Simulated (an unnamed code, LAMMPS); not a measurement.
# Glassy 75Sc2O3-25SiO2 (mol %) (72 atoms): from LDA to hybrid functionals

What does exact exchange change in glassy 75Sc2O3-25SiO2 (mol %) (72 atoms)?

Method: Kohn-Sham DFT, PBE, PAW (set soft_2), plane waves, in the unnamed code.

### Step 1. The starting structure

The cell holds 72 atoms: 24 Sc, 4 Si and 44 O. Cell: a = 9.736 Å, b = 9.736 Å, c = 9.736 Å, α = 90.0°, β = 90.0°, γ = 90.0°. 72 atoms (24 Sc, 4 Si, 44 O) placed at random at 3.36 g/cm³, melted at 4000 K for 10 ps at fixed volume with the Morse and Coulomb pair potential with partial charges (Pedone, Malavasi, Menziani, Cormack and Segre, J. Phys. Chem. B 110, 11780 (2006)). Quenched from 4000 K to 300 K at 5 K/ps and fixed volume, held 10 ps at zero pressure.

Limits known from the start: The quench rate of 5 K/ps is many orders above laboratory rates, so the cell is likely richer in defects and strain than a real sample. The starting topology of bonds comes from the classical model, and needn't be the one that DFT or experiment would give. Only the Γ point is sampled, in a cell whose shortest periodic width is 10 Å.

### Step 2. How the cell was made

A classical potential makes the cell.

This step: classical MD, Morse and Coulomb pair potential with partial charges (Pedone, Malavasi, Menziani, Cormack and Segre, J. Phys. Chem. B 110, 11780 (2006)) (LAMMPS 22 Jul 2025 - Update 4).

File in.lmp:

```
# melt-quench of Sc24Si4O44
units metal
atom_style charge
boundary p p p
region box block 0 9.7842 0 9.7842 0 9.7842
create_box 3 box
mass 1 44.9559   # Sc
mass 2 28.0850   # Si
mass 3 15.9990   # O
create_atoms 1 random 24 255545 NULL overlap 1.5 maxtry 2000
create_atoms 2 random 4 255552 NULL overlap 1.5 maxtry 2000
create_atoms 3 random 44 255559 NULL overlap 1.5 maxtry 2000
pair_style hybrid/overlay pedone 5.5 coul/long 8.0
pair_coeff * * coul/long
pair_coeff 1 3 pedone 0.000333 3.144445 3.200000 2.6   # Sc-O
pair_coeff 2 3 pedone 0.340554 2.006700 2.100000 1   # Si-O
pair_coeff 3 3 pedone 0.042395 1.379316 3.618701 22   # O-O
set type 1 charge 1.8
set type 2 charge 2.4
set type 3 charge -1.2
kspace_style pppm 1.0e-4
neigh_modify delay 0 every 1 check yes
thermo_style custom step time temp pe press density
thermo_modify norm yes
timestep 0.002
thermo 100
min_style cg
minimize 1e-4 1e-4 200 2000
reset_timestep 0
velocity all create 4000 255546 mom yes dist gaussian
fix lim all nve/limit 0.05
fix lan all langevin 4000 4000 0.2 255547 zero yes
thermo 500
run 1000 post no
# [... 7 lines left out ...]
fix md all nvt temp 4000 300 0.2
run 370000 post no
unfix md
thermo 1666
fix md all npt temp 300 300 0.2 iso 0 0 2
run 5000 post no
unfix md
write_dump all custom glass.dump id type xs ys zs modify sort id
```

Command:

```
$ lmp -in in.lmp -log none -nocite
```

Numbers of over 12 decimals in the logs are rounded to 6 here.

Log:

```text
LAMMPS (22 Jul 2025 - Update 4)
Created orthogonal box = (0 0 0) to (9.7842 9.7842 9.7842)
Created 24 atoms
Created 4 atoms
Created 44 atoms
PPPM initialization ...
  G vector (1/distance) = 0.37545717
  grid = 10 10 10
  estimated relative force accuracy = 7.6088759e-05
   Step          Time           Temp          PotEng         Press         Density
         0   0              0             -2.6190123      792084.1       3.3599805
        67   0.134          0             -12.281107      18642.538      3.3599805
67 steps with 72 atoms
Minimization stats:
  Stopping criterion = energy tolerance
  Energy initial, next-to-last, final =
     -2.61901233132991  -12.2799269366517   -12.281106531474
  Force two-norm initial, final = 225.8001 1.9508398
  Iterations, force evaluations = 67 82
   Step          Time           Temp          PotEng         Press         Density
[... 7 lines left out ...]
      2499   4.998          4124.3123     -11.732963      95636.701      3.3599805
      3332   6.664          3956.6338     -11.692974      121483.8       3.3599805
      4165   8.33           4480.8617     -11.755938      116880.79      3.3599805
      4998   9.996          4316.6765     -11.668902      156162.87      3.3599805
      5831   11.662         4235.0643     -11.72035       89145.643      3.3599805
[... 1 line left out ...]
5000 steps with 72 atoms
   Step          Time           Temp          PotEng         Press         Density
[... 12 lines left out ...]
370000 steps with 72 atoms
   Step          Time           Temp          PotEng         Press         Density
[... 1 line left out ...]
    376516   753.032        305.06868     -12.358099     -542.55875      3.4342087
    378182   756.364        306.26867     -12.362585     -13.425749      3.4262026
    379848   759.696        326.06307     -12.355748      2896.5474      3.4319016
    381000   762            287.50806     -12.359418     -6118.5085      3.4103492
5000 steps with 72 atoms
```

### Step 3. Plane-wave single point

The first run fixes the reference, at a cutoff of 420 eV.

File input.yaml:

```yaml
crystal:
  lattice:
    - [9.73579, 0.0, 0.0]
    - [0.0, 9.73579, 0.0]
    - [0.0, 0.0, 9.73579]
  atoms:
    - { symbol: Sc, position: [0.27496, 0.62585, 0.14846] }
    - { symbol: Sc, position: [0.83903, 0.95867, 0.98219] }
    - { symbol: Sc, position: [0.83659, 0.67037, 0.439] }
    - { symbol: Sc, position: [0.04166, 0.19325, 0.04556] }
    - { symbol: Sc, position: [0.66018, 0.38847, 0.38886] }
    - { symbol: Sc, position: [0.32683, 0.97424, 0.16499] }
    - { symbol: Sc, position: [0.99993, 0.62819, 0.97739] }
    - { symbol: Sc, position: [0.6355, 0.13733, 0.1685] }
    - { symbol: Sc, position: [0.19015, 0.54004, 0.51898] }
    - { symbol: Sc, position: [0.6215, 0.72786, 0.09917] }
    - { symbol: Sc, position: [0.35345, 0.12676, 0.85265] }
    - { symbol: Sc, position: [0.50935, 0.40377, 0.99354] }
    - { symbol: Sc, position: [0.46539, 0.39218, 0.65773] }
    - { symbol: Sc, position: [0.84731, 0.04294, 0.46785] }
    - { symbol: Sc, position: [0.8254, 0.44217, 0.71323] }
    - { symbol: Sc, position: [0.31571, 0.29649, 0.28681] }
    - { symbol: Sc, position: [0.17149, 0.44572, 0.82287] }
    - { symbol: Sc, position: [0.21327, 0.90244, 0.51419] }
    - { symbol: Sc, position: [0.82129, 0.38701, 0.0498] }
    - { symbol: Sc, position: [0.06657, 0.17303, 0.63991] }
    - { symbol: Sc, position: [0.6843, 0.17857, 0.82634] }
    - { symbol: Sc, position: [0.36297, 0.72149, 0.81876] }
    - { symbol: Sc, position: [0.00045, 0.78042, 0.69451] }
    - { symbol: Sc, position: [0.49566, 0.10332, 0.4898] }
    - { symbol: Si, position: [0.98684, 0.33788, 0.35242] }
    - { symbol: Si, position: [0.67298, 0.86921, 0.68108] }
    - { symbol: Si, position: [0.46255, 0.73255, 0.36955] }
    - { symbol: Si, position: [0.02596, 0.87327, 0.23898] }
    - { symbol: O, position: [0.87475, 0.46364, 0.39932] }
    - { symbol: O, position: [0.35493, 0.34348, 0.8447] }
    - { symbol: O, position: [0.46079, 0.32508, 0.44519] }
    - { symbol: O, position: [0.93193, 0.29972, 0.20633] }
    - { symbol: O, position: [0.6529, 0.36682, 0.17184] }
    - { symbol: O, position: [0.8067, 0.60478, 0.07014] }
    - { symbol: O, position: [0.16595, 0.91048, 0.30475] }
    - { symbol: O, position: [0.1188, 0.37214, 0.63286] }
    - { symbol: O, position: [0.27234, 0.10566, 0.54244] }
    - { symbol: O, position: [0.96661, 0.81906, 0.89907] }
    - { symbol: O, position: [0.33783, 0.93692, 0.9622] }
    - { symbol: O, position: [0.69664, 0.38895, 0.88014] }
    - { symbol: O, position: [0.82223, 0.17377, 0.99524] }
    - { symbol: O, position: [0.4256, 0.85652, 0.45406] }
    - { symbol: O, position: [0.71317, 0.17947, 0.37578] }
    - { symbol: O, position: [0.61764, 0.67169, 0.34933] }
    - { symbol: O, position: [0.04404, 0.68438, 0.49823] }
    - { symbol: O, position: [0.7905, 0.75296, 0.64311] }
    - { symbol: O, position: [0.01979, 0.41366, 0.9816] }
    - { symbol: O, position: [0.98274, 0.97895, 0.12984] }
    - { symbol: O, position: [0.20872, 0.80832, 0.69542] }
    - { symbol: O, position: [0.67929, 0.92562, 0.11474] }
    - { symbol: O, position: [0.21792, 0.61851, 0.94376] }
    - { symbol: O, position: [0.72062, 0.96996, 0.81417] }
    - { symbol: O, position: [0.52123, 0.17361, 0.70103] }
    - { symbol: O, position: [0.53539, 0.8062, 0.72567] }
    - { symbol: O, position: [0.52858, 0.17653, 0.98937] }
    - { symbol: O, position: [0.84691, 0.23259, 0.69671] }
    - { symbol: O, position: [0.34365, 0.61654, 0.38889] }
    - { symbol: O, position: [0.35882, 0.44251, 0.14362] }
    - { symbol: O, position: [0.9784, 0.5799, 0.76912] }
    - { symbol: O, position: [0.89737, 0.8677, 0.35233] }
    - { symbol: O, position: [0.33282, 0.55084, 0.67202] }
    - { symbol: O, position: [0.67216, 0.96942, 0.55274] }
    - { symbol: O, position: [0.21948, 0.15777, 0.15481] }
    - { symbol: O, position: [0.65634, 0.46208, 0.59047] }
    - { symbol: O, position: [0.12659, 0.15255, 0.84377] }
    - { symbol: O, position: [0.13728, 0.39558, 0.34391] }
    - { symbol: O, position: [0.99685, 0.20101, 0.44134] }
    - { symbol: O, position: [0.0034, 0.97709, 0.59336] }
    - { symbol: O, position: [0.42378, 0.78049, 0.20541] }
    - { symbol: O, position: [0.0648, 0.71641, 0.16783] }
    - { symbol: O, position: [0.50324, 0.6144, 0.96637] }
    - { symbol: O, position: [0.46295, 0.10095, 0.27611] }
kpoints:
  mp_grid: { grid: [1, 1, 1] }
hamiltonian:
  xc: pbe
scf:
  occupations: { method: fixed }
output:
  forces: true
  stress: true
  populations: true
  dos:
    method: { smearing: { sigma: 0.08 } }
    de: 0.1
    projected: { site_lists: { O: [O], Sc: [Sc], Si: [Si] } }
  eigenvalues: true
  write_density: true
  write_potential: true
  volumetric_format: npy
```

Command:

```
$ dft run input.yaml --threads 4 --pin off --max-ram 8192MiB --backend cpu --events-out ev --progress --plain --runs-dir out
```

Log:

```text
Engine: dft, aarch64-unknown-linux-gnu
Pseudopotentials: kind: paw
Pseudopotential: Sc, paw, valence charge 11, recommended cutoff 420 eV (normal), Sc.paw
Pseudopotential: Si, paw, valence charge 4, recommended cutoff 420 eV (normal), Si.paw
Pseudopotential: O, paw, valence charge 6, recommended cutoff 420 eV (normal), O.paw
Functional definition: PBE
  parameter kappa = 0.804
  parameter beta = 0.066725
  exchange = pbe_x(kappa = kappa, mu = beta*pi^2/3)
  correlation = pbe_c(beta = beta)
Crystal: 72 atoms, lattice volume = 922.813 Å³
Basis set: ecut = 420 eV, 17941 PW (Γ), exchange–correlation on 144×144×144 points (8 copies of the dense FFT grid, shifted against one another)
Bands: 344, of which v1, the nominal top of the filled ones, is band 272 counted from 1 (271 counted from 0)
Symmetry: 1 space group operations
Space group: P1 (ITA 1), of the structure as read, at distance tolerance 9.7e-5 Å
k-points: 1
Non-local potential: Sc, projectors of the file, l = 0: 3, l = 1: 2, l = 2: 3, l = 3: 1
Non-local potential: Si, projectors of the file, l = 0: 2, l = 1: 2, l = 2: 2
Non-local potential: O, projectors of the file, l = 0: 2, l = 1: 2, l = 2: 1
PAW form: soft (Blöchl's): semilocal exchange-correlation on the pseudo side does not see the compensation charge
PAW one-centre angular grid: Sc, 590 points (default); XC on 64 Gauss nodes
PAW one-centre angular grid: Si, 110 points (default); XC on 64 Gauss nodes
PAW one-centre angular grid: O, 110 points (default); XC on 64 Gauss nodes
Initial density: superposition of atomic densities (neutral atoms: chi_scale 0, normalization atom), corrected by the library's trained network
Initial wavefunctions: pseudopotential atomic-orbital guess
Functional: x = pbe(κ = 0.804, μ = 0.219515), c = pbe(β = 0.066725)
SCF iter   1: F=—  HF=-78893.015671 eV  |F-HF|=—  |Δ(HF+E_count)|=         —  Δρ=3.10e-3  dr2=1.13e-1  ethr=1.77e-3  ⟨swp⟩=4.0  Hψ=1110  notcnv=0  defer=68
preconditioner: auto → Resta (q_TF=auto, 2.498 Å⁻¹)  ε∞=3.7  [insulator: Δε(μ)=3.218 eV  Ē_g=16.532 eV  n_scr=250 (ndim 8)  ℏωp=27.2 eV  f_vac=0.058  ε∞_Penn≈3.7]
SCF iter   2: F=—  HF=-78893.001540 eV  |F-HF|=—  |Δ(HF+E_count)|=   1.41e-2  Δρ=1.61e-3  dr2=1.97e-2  ethr=2.09e-5  ⟨swp⟩=3.0  Hψ=563  notcnv=0  defer=70
SCF iter   3: F=—  HF=-78893.002747 eV  |F-HF|=—  |Δ(HF+E_count)|=   1.21e-3  Δρ=7.35e-4  dr2=5.99e-3  ethr=3.62e-6  ⟨swp⟩=2.0  Hψ=447  notcnv=0  defer=70
SCF iter   4: F=—  HF=-78893.003352 eV  |F-HF|=—  |Δ(HF+E_count)|=   6.05e-4  Δρ=2.60e-4  dr2=6.90e-4  ethr=1.10e-6  ⟨swp⟩=2.0  Hψ=432  notcnv=0  defer=70
SCF iter   5: F=—  HF=-78893.003458 eV  |F-HF|=—  |Δ(HF+E_count)|=   1.06e-4  Δρ=1.45e-4  dr2=1.86e-4  ethr=1.27e-7  ⟨swp⟩=2.0  Hψ=445  notcnv=0  defer=66
SCF iter   6: F=—  HF=-78893.003440 eV  |F-HF|=—  |Δ(HF+E_count)|=   1.75e-5  Δρ=5.20e-5  dr2=2.41e-5  ethr=3.43e-8  ⟨swp⟩=2.0  Hψ=456  notcnv=0  defer=64
SCF iter   7: F=—  HF=-78893.005473 eV  |F-HF|=—  |Δ(HF+E_count)|=   2.03e-3  Δρ=3.11e-5  dr2=8.74e-6  ethr=4.44e-9  ⟨swp⟩=2.0  Hψ=611  notcnv=0  defer=64
SCF iter   8: F=—  HF=-78893.005474 eV  |F-HF|=—  |Δ(HF+E_count)|=   1.00e-6  Δρ=1.06e-5  dr2=9.83e-7  ethr=1.61e-9  ⟨swp⟩=2.0  Hψ=422  notcnv=0  defer=64
SCF iter   9: F=—  HF=-78893.005475 eV  |F-HF|=—  |Δ(HF+E_count)|=   9.69e-7  Δρ=4.73e-6  dr2=2.10e-7  ethr=1.81e-10  ⟨swp⟩=2.0  Hψ=445  notcnv=0  defer=64
SCF iter  10: F=-78893.005475 eV  HF=-78893.005475 eV  |F-HF|=3.55e-9  |Δ(HF+E_count)|=   1.31e-7  Δρ=2.39e-6  dr2=5.01e-8  ethr=1.84e-11  ⟨swp⟩=17.0  Hψ=2683  notcnv=0
SCF 1 converged in 10 iterations: F = -78893.005475 eV  dr2 = 5.01e-8
  greatest PAW one-centre occupation: 0.998 electrons in one spin orbital (limit 2), on the Sc atom at site 18 (counted from 0), in its partial waves of l = 0
SCF converged after 10 iterations
Free energy (F): -78893.005475 eV
Harris-Foulkes:  -78893.005475 eV  (|F-HF|=3.55e-9)
Internal energy: -78893.005475 eV  (E = F + TS)
E sigma→0 (E₀):  -78893.005475 eV
Fermi energy:    7.028366 eV
--- Per-component energies (eV) ---
  E_band       = -4380.786694
  E_kinetic    = 14229.038289
  E_local      = -38169.174805  (includes V_loc(G=0)·N_el)
  E_nonlocal   = 4092.398501
  E_hartree    = 13644.796725
  E_xc         = -6028.826412
  E_vxc        = -7504.497084  (∫ρ·V_xc dr)
  E_paw        = -31910.126678  (= ΣΔE_a)
  E_vpaw       = -4318.249264  (= ΣTr[D̂ρ^β])
  E_aug_tail   = 0.109083  (compensation charges beyond the density's cutoff)
  E_ewald      = -34751.220177
  E_smearing   = -0.000000  (= −TS)
  E_closure    = -0.000000  (closes the sum)
  Σ components = -78893.005475   (vs F -78893.005475, Δ=0.00e0)
--- Forces (eV/Å), atoms counted from 1 ---
  atom   1  Sc     0.16200040     0.06741722     0.11544785
  atom   2  Sc     0.30823340    -1.13213308    -0.26944408
  atom   3  Sc     0.64252224     1.27761164     0.05256026
  atom   4  Sc     1.46969400    -0.53325759    -0.07631216
  atom   5  Sc     0.10856985    -0.82462346    -0.48109890
  atom   6  Sc    -0.14853215     0.88606262    -0.68114667
  atom   7  Sc    -1.40356639     2.27834569     0.88721388
  atom   8  Sc     0.31216324    -0.16582557    -0.04099832
  atom   9  Sc    -0.40723664     0.16660625    -0.68517292
  atom  10  Sc     0.67095934    -1.00683413     0.31381723
  atom  11  Sc    -0.24674015    -0.84125583     0.56410194
  atom  12  Sc    -0.73853431     0.26328655     1.00155698
  atom  13  Sc     0.61732616    -0.23450777    -0.77091146
  atom  14  Sc     0.26099173     0.14828311    -0.28476245
[...]
atom  71  O     -0.03591113     0.62135491     0.30266849
  atom  72  O     -0.59090829     0.11028342    -0.14188576
  max |Σ_I F_I| component: 1.49e-4 eV/Å
--- Stress (GPa, compression-positive) ---
       -1.771656       1.868093       3.195674
        1.868093      -1.800663      -1.965736
        3.195675      -1.965736       0.967798
  P = ⅓ Tr σ = -0.8682 GPa (-8.682 kbar)
--- Band table (eV) ---
  k-point 0: bands = ["-41.9644", "-41.4221", "-41.4055", "-41.3071", [... 328 levels ...], "12.3291", "12.3903", "12.4166", "12.4338", "12.4580", "12.4726", "12.5155", "12.5547", "12.5771", "12.6102", "12.6590", "12.6902"]
--- Löwdin populations: 72 sites ---
  site symbol       q [e]
     0     Sc      9.7210
     1     Sc      9.8484
     2     Sc      9.6773
[...]
71      O      6.7192
  spilling = 0.004680 (of n_electrons = 544.000000)
```

Elapsed: 16 s, on 4 threads of Arm Neoverse V1, shared host; peak memory 1.3 GiB; 59 s of CPU time.

In the SCF lines HF is the Harris–Foulkes energy and dr2 the Hartree energy of the density residual, in eV; the loop may stop once dr2 is under the threshold and the program's other checks hold. Hψ counts applications of the Hamiltonian.

Read from the output:

```
free energy                                      : -78893.0055 eV
free energy per atom                             : -1095.7362 eV/atom
SCF cycles                                       : 10
pressure                                         : -0.8682 GPa
r.m.s. force component                           : 1.017 eV/Å
longest force                                    : 5.8 eV/Å
Fermi energy                                     : 7.028 eV
gap (highest filled to lowest empty level) : 3.26 eV
spilling of the projection                       : 0.00468
```

The r.m.s. force component of 1.0 eV/Å and the pressure of -0.87 GPa set the scale for the differences below.

(Continued in part 2 of 3.)

[Logs are printed without paths, hosts, clocks, repeated set-up lines and the standing remarks that a program may print on its own settings, such as how far it seeks lower states.]

[Hosts, paths, dates, database ids (printed as entryN), source tags and the programs' standing remarks are cut or masked in the printed files.]
